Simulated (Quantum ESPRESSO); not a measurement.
# ScF3 (Pm-3m): a volume series of phonon spectra, part 3 of 8

Aim: how the vibrations of ScF3 shift with volume, and the expansion that follows.

What experiment has found for this phase:
- volume expansion coefficient -24 1e-6/K near room temperature (given in “Descriptors for thermal expansion in solids”, 2017, arXiv:1701.03966)

Quantum ESPRESSO 7.5; DFT LDA, scalar-relativistic, plane waves, GBRV ultrasoft pseudopotentials.

So far. Step 2 (A first coarse run): The start is under -2.9 GPa at this level and looks like an insulator or semiconductor on this mesh. Step 3 (Relaxation): After the last step pw.x solved the final cell once more on a basis chosen for it, which moves the energy without moving the atoms.

## 4. Self-consistent run

A tight ground state at this cell gives the energy and pressure of this member.

Input file scf.in:

```
&control
   calculation = 'scf'
   prefix = 'x'
   outdir = './tmp'
   pseudo_dir = './pseudo'
   tprnfor = .true.
   tstress = .true.
/
&system
   ibrav = 0
   nat = 4
   ntyp = 2
   ecutwfc = 45.0
   ecutrho = 270.0
   occupations = 'fixed'
   nbnd = 18
/
&electrons
   conv_thr = 1.0d-12
   mixing_beta = 0.7
   electron_maxstep = 100
/
ATOMIC_SPECIES
 Sc     44.9559  Sc.upf
 F      18.9984  F.upf
CELL_PARAMETERS angstrom
     3.972860686    0.000000000    0.000000000
     0.000000000    3.972860686    0.000000000
     0.000000000    0.000000000    3.972860686
ATOMIC_POSITIONS crystal
 Sc     0.000000000   0.000000000   0.000000000
 F      0.500000000   0.000000000   0.000000000
 F      0.000000000   0.500000000   0.000000000
 F      0.000000000   0.000000000   0.500000000
K_POINTS automatic
 6 6 6 0 0 0
```

Started as:

```console
$ OMP_NUM_THREADS=1 mpirun -n 8 pw.x -nk 8 -in scf.in > scf.out
```

What it wrote:

```text
[banner, memory and clock lines left out]
Program PWSCF v.7.5

     Message from routine setup:
     using ibrav=0 with symmetry is DISCOURAGED, use correct ibrav instead

     G-vector sticks info

     bravais-lattice index     =            0
     lattice parameter (alat)  =       7.5076  a.u.
     unit-cell volume          =     423.1619 (a.u.)^3
     number of atoms/cell      =            4
     number of atomic types    =            2
     number of electrons       =        32.00
     number of Kohn-Sham states=           18
     kinetic-energy cutoff     =      45.0000  Ry
     charge density cutoff     =     270.0000  Ry
     scf convergence threshold =      1.0E-12
     mixing beta               =       0.7000
     number of iterations used =            8  plain     mixing
     Exchange-correlation=  SLA  PZ   NOGX NOGC
                           (   1   1   0   0   0   0   0)

     celldm(1)=   7.507619  celldm(2)=   0.000000  celldm(3)=   0.000000
     celldm(4)=   0.000000  celldm(5)=   0.000000  celldm(6)=   0.000000

     crystal axes: (cart. coord. in units of alat)
               a(1) = (   1.000000   0.000000   0.000000 )
               a(2) = (   0.000000   1.000000   0.000000 )
               a(3) = (   0.000000   0.000000   1.000000 )

     reciprocal axes: (cart. coord. in units 2 pi/alat)
               b(1) = (  1.000000  0.000000  0.000000 )
               b(2) = (  0.000000  1.000000  0.000000 )
               b(3) = (  0.000000  0.000000  1.000000 )

     PseudoPot. # 1 for Sc read from file:
     ./pseudo/Sc.upf
     Pseudo is Ultrasoft + core correction, Zval = 11.0
     Using radial grid of  849 points,  6 beta functions with:
                l(1) =   0
                l(2) =   0
                l(3) =   1
                l(4) =   1
                l(5) =   2
                l(6) =   2
     Q(r) pseudized with  6 coefficients,  rinner =    1.200   1.200   1.200
                                                       1.200   1.200

     PseudoPot. # 2 for F  read from file:
     ./pseudo/F.upf
     Pseudo is Ultrasoft, Zval =  7.0
     Using radial grid of  799 points,  4 beta functions with:
                l(1) =   0
                l(2) =   0
                l(3) =   1
                l(4) =   1
     Q(r) pseudized with  8 coefficients,  rinner =    0.950   0.950   0.950

     atomic species   valence    mass     pseudopotential
     Sc               11.00    44.95590     Sc( 1.00)
     F                 7.00    18.99840     F ( 1.00)

     48 Sym. Ops., with inversion, found

   Cartesian axes

     site n.     atom                  positions (alat units)
         1        Sc     tau(   1) = (   0.0000000   0.0000000   0.0000000  )
         2        F      tau(   2) = (   0.5000000   0.0000000   0.0000000  )
         3        F      tau(   3) = (   0.0000000   0.5000000   0.0000000  )
         4        F      tau(   4) = (   0.0000000   0.0000000   0.5000000  )

     number of k points=    20
                       cart. coord. in units 2pi/alat
        k(    1) = (   0.0000000   0.0000000   0.0000000), wk =   0.0092593
        k(    2) = (   0.0000000   0.0000000   0.1666667), wk =   0.0555556
        k(    3) = (   0.0000000   0.0000000   0.3333333), wk =   0.0555556
        k(    4) = (   0.0000000   0.0000000  -0.5000000), wk =   0.0277778
        k(    5) = (   0.0000000   0.1666667   0.1666667), wk =   0.1111111
        k(    6) = (   0.0000000   0.1666667   0.3333333), wk =   0.2222222
        k(    7) = (   0.0000000   0.1666667  -0.5000000), wk =   0.1111111
        k(    8) = (   0.0000000   0.3333333   0.3333333), wk =   0.1111111
        k(    9) = (   0.0000000   0.3333333  -0.5000000), wk =   0.1111111
        k(   10) = (   0.0000000  -0.5000000  -0.5000000), wk =   0.0277778
        k(   11) = (   0.1666667   0.1666667   0.1666667), wk =   0.0740741
        k(   12) = (   0.1666667   0.1666667   0.3333333), wk =   0.2222222
        k(   13) = (   0.1666667   0.1666667  -0.5000000), wk =   0.1111111
        k(   14) = (   0.1666667   0.3333333   0.3333333), wk =   0.2222222
        k(   15) = (   0.1666667   0.3333333  -0.5000000), wk =   0.2222222
        k(   16) = (   0.1666667  -0.5000000  -0.5000000), wk =   0.0555556
        k(   17) = (   0.3333333   0.3333333   0.3333333), wk =   0.0740741
        k(   18) = (   0.3333333   0.3333333  -0.5000000), wk =   0.1111111
        k(   19) = (   0.3333333  -0.5000000  -0.5000000), wk =   0.0555556
        k(   20) = (  -0.5000000  -0.5000000  -0.5000000), wk =   0.0092593

     Dense  grid:    31559 G-vectors     FFT dimensions: (  40,  40,  40)

     Smooth grid:    17077 G-vectors     FFT dimensions: (  36,  36,  36)

     Initial potential from superposition of free atoms

     starting charge      31.9980, renormalised to      32.0000
     Starting wfcs are   25 randomized atomic wfcs

     per-process dynamical memory:    24.9 Mb

     Self-consistent Calculation

     iteration #  1     ecut=    45.00 Ry     beta= 0.70
     Davidson diagonalization with overlap
     ethr =  1.00E-02,  avg # of iterations =  1.2

     total energy              =    -240.38725314 Ry
     estimated scf accuracy    <       0.59013725 Ry

     iteration #  2     ecut=    45.00 Ry     beta= 0.70
     Davidson diagonalization with overlap
     ethr =  1.84E-03,  avg # of iterations =  3.9

     total energy              =    -240.45716641 Ry
     estimated scf accuracy    <       0.98215524 Ry

     iteration #  3     ecut=    45.00 Ry     beta= 0.70
     Davidson diagonalization with overlap
     ethr =  1.84E-03,  avg # of iterations =  3.9

     total energy              =    -240.66714862 Ry
     estimated scf accuracy    <       0.00858461 Ry

     iteration #  4     ecut=    45.00 Ry     beta= 0.70
     Davidson diagonalization with overlap
     ethr =  2.68E-05,  avg # of iterations =  3.7

     total energy              =    -240.66924670 Ry
     estimated scf accuracy    <       0.00130257 Ry

     iteration #  5     ecut=    45.00 Ry     beta= 0.70
     Davidson diagonalization with overlap
     ethr =  4.07E-06,  avg # of iterations =  3.8

     total energy              =    -240.66961593 Ry
     estimated scf accuracy    <       0.00007098 Ry

     iteration #  6     ecut=    45.00 Ry     beta= 0.70
     Davidson diagonalization with overlap
     ethr =  2.22E-07,  avg # of iterations =  3.5

     total energy              =    -240.66963282 Ry
     estimated scf accuracy    <       0.00000021 Ry

     iteration #  7     ecut=    45.00 Ry     beta= 0.70
     Davidson diagonalization with overlap
     ethr =  6.49E-10,  avg # of iterations =  3.5

     total energy              =    -240.66963301 Ry
     estimated scf accuracy    <          5.7E-09 Ry

     iteration #  8     ecut=    45.00 Ry     beta= 0.70
     Davidson diagonalization with overlap
     ethr =  1.79E-11,  avg # of iterations =  3.8

     total energy              =    -240.66963301 Ry
     estimated scf accuracy    <          6.7E-10 Ry

     iteration #  9     ecut=    45.00 Ry     beta= 0.70
     Davidson diagonalization with overlap
     ethr =  2.08E-12,  avg # of iterations =  2.0

     total energy              =    -240.66963301 Ry
     estimated scf accuracy    <          2.4E-11 Ry

     iteration # 10     ecut=    45.00 Ry     beta= 0.70
     Davidson diagonalization with overlap
     ethr =  1.00E-13,  avg # of iterations =  3.6

     total energy              =    -240.66963301 Ry
     estimated scf accuracy    <          4.6E-12 Ry

     iteration # 11     ecut=    45.00 Ry     beta= 0.70
     Davidson diagonalization with overlap
     ethr =  1.00E-13,  avg # of iterations =  1.0

     End of self-consistent calculation

          k = 0.0000 0.0000 0.0000 (  2109 PWs)   bands (ev):

   -45.5786 -24.5751 -24.5751 -24.5751 -20.1374 -19.8537 -19.8537  -2.1542
    -2.1542  -2.1542  -1.0258  -1.0258  -1.0258  -0.9505  -0.9505  -0.9505
     5.9511   5.9511

          k = 0.0000 0.0000 0.1667 (  2140 PWs)   bands (ev):

   -45.5771 -24.7175 -24.5737 -24.5737 -20.0752 -19.8522 -19.6501  -2.4429
    -2.1220  -2.1220  -1.2632  -1.1450  -1.1450  -1.0600  -0.9703  -0.9703
     5.9622   6.1961

          k = 0.0000 0.0000 0.3333 (  2156 PWs)   bands (ev):

   -45.5740 -24.9694 -24.5710 -24.5710 -20.0422 -19.8490 -19.1714  -3.1729
    -2.0240  -2.0240  -1.6174  -1.4403  -1.4403  -1.1274  -0.9703  -0.9703
     5.9846   6.6837

          k = 0.0000 0.0000-0.5000 (  2104 PWs)   bands (ev):

   -45.5725 -25.0827 -24.5697 -24.5697 -20.0351 -19.8474 -18.9281  -3.5642
    -1.9194  -1.9194  -1.7283  -1.6383  -1.6383  -1.1605  -0.9685  -0.9685
     5.9960   6.9282

          k = 0.0000 0.1667 0.1667 (  2155 PWs)   bands (ev):

   -45.5756 -24.7176 -24.7144 -24.5724 -19.9992 -19.6994 -19.6118  -2.4503
    -2.3998  -2.0913  -1.5864  -1.1884  -1.1863  -1.1541  -1.0649  -0.9257
     6.1966   6.2169

          k = 0.0000 0.1667 0.3333 (  2157 PWs)   bands (ev):

   -45.5725 -24.9677 -24.7130 -24.5697 -19.9687 -19.6577 -19.1696  -3.1662
    -2.3763  -2.0293  -1.9970  -1.4400  -1.3841  -1.1595  -1.0999  -0.8710
     6.2280   6.6940

          k = 0.0000 0.1667-0.5000 (  2144 PWs)   bands (ev):

   -45.5709 -25.0810 -24.7116 -24.5683 -19.9628 -19.6547 -18.9267  -3.5608
    -2.3009  -2.2397  -1.8947  -1.6322  -1.4614  -1.1550  -1.1003  -0.8680
     6.2390   6.9381

          k = 0.0000 0.3333 0.3333 (  2152 PWs)   bands (ev):

   -45.5694 -24.9657 -24.9631 -24.5670 -19.9439 -19.1903 -19.1480  -3.1624
    -3.1361  -2.5241  -1.9122  -1.4791  -1.3675  -1.3493  -1.3347  -0.6121
     6.7038   6.7246

          k = 0.0000 0.3333-0.5000 (  2148 PWs)   bands (ev):

[...]
6.7245   6.9586

          k = 0.0000-0.5000-0.5000 (  2160 PWs)   bands (ev):

[...]
6.9690   6.9690

          k = 0.1667 0.1667 0.1667 (  2148 PWs)   bands (ev):

[...]
6.4015   6.4390

          k = 0.1667 0.1667 0.3333 (  2166 PWs)   bands (ev):

[...]
6.4467   6.8666

          k = 0.1667 0.1667-0.5000 (  2142 PWs)   bands (ev):

[...]
6.4579   7.0978

          k = 0.1667 0.3333 0.3333 (  2154 PWs)   bands (ev):

[...]
6.8851   6.9109

          k = 0.1667 0.3333-0.5000 (  2160 PWs)   bands (ev):

[...]
6.9085   7.1300

          k = 0.1667-0.5000-0.5000 (  2164 PWs)   bands (ev):

[...]
7.1408   7.1408

          k = 0.3333 0.3333 0.3333 (  2151 PWs)   bands (ev):

   -45.5648 -24.9621 -24.9583 -24.9583 -19.2158 -19.1437 -19.1437  -3.1476
    -3.1183  -3.1183  -2.5351  -2.4478  -2.4478  -0.6512  -0.6512  -0.5685
     7.2621   7.3040

          k = 0.3333 0.3333-0.5000 (  2178 PWs)   bands (ev):

   -45.5633 -25.0725 -24.9592 -24.9567 -19.1903 -19.1423 -18.9196  -3.5453
    -3.1255  -3.1084  -2.6907  -2.6195  -2.4642  -0.6226  -0.5666  -0.5005
     7.3006   7.4820

          k = 0.3333-0.5000-0.5000 (  2160 PWs)   bands (ev):

   -45.5617 -25.0708 -25.0708 -24.9563 -19.1649 -18.9182 -18.9182  -3.5626
    -3.5207  -3.1070  -2.8320  -2.6408  -2.6408  -0.5323  -0.5323  -0.4083
     7.5087   7.5087

          k =-0.5000-0.5000-0.5000 (  2176 PWs)   bands (ev):

   -45.5602 -25.0691 -25.0691 -25.0691 -18.9168 -18.9168 -18.9168  -3.5773
    -3.5187  -3.5187  -2.8171  -2.8171  -2.8171  -0.4070  -0.4070  -0.4070
     7.7049   7.7049

     highest occupied, lowest unoccupied level (ev):    -0.4070    5.9511

!    total energy              =    -240.66963301 Ry
     estimated scf accuracy    <          9.7E-13 Ry

     The total energy is the sum of the following terms:
     one-electron contribution =    -163.44023910 Ry
     hartree contribution      =      93.48547969 Ry
     xc contribution           =     -40.71655749 Ry
     ewald contribution        =    -129.99831612 Ry

     convergence has been achieved in  11 iterations

     Forces acting on atoms (cartesian axes, Ry/au):

     atom    1 type  1   force =     0.00000000    0.00000000    0.00000000
     atom    2 type  2   force =     0.00000000    0.00000000    0.00000000
     atom    3 type  2   force =     0.00000000    0.00000000    0.00000000
     atom    4 type  2   force =     0.00000000    0.00000000    0.00000000

     Total force =     0.000000     Total SCF correction =     0.000000

     Computing stress (Cartesian axis) and pressure

          total   stress  (Ry/bohr**3)                   (kbar)     P=       -0.14
  -0.00000093   0.00000000   0.00000000           -0.14        0.00        0.00
   0.00000000  -0.00000093   0.00000000            0.00       -0.14        0.00
   0.00000000   0.00000000  -0.00000093            0.00        0.00       -0.14

     XML data file, charge density, pseudopotentials, collected wavefunctions
```

The job ended after 3.9 s (8 MPI ranks of Arm Neoverse V1, shared host; 30 s of CPU time).

On a basis chosen for the relaxed cell the pressure is -0.014 GPa, small enough for phonons.

(Part 3 of 8 ends here.)

[Logs are printed without paths, hosts, clocks, repeated set-up lines and the standing remarks that a program may print on its own settings, such as how far it seeks lower states.]

[Hosts, paths, dates, database ids (printed as entryN), source tags and the programs' standing remarks are cut or masked in the printed files.]

[A step with changed settings may run another functional than the one named; its input shows which.]

[Pressures of single members of a volume series are the stress at the run's cutoff; with an incomplete basis they can lie off −dE/dV of the same runs, and they are not shown converged.]
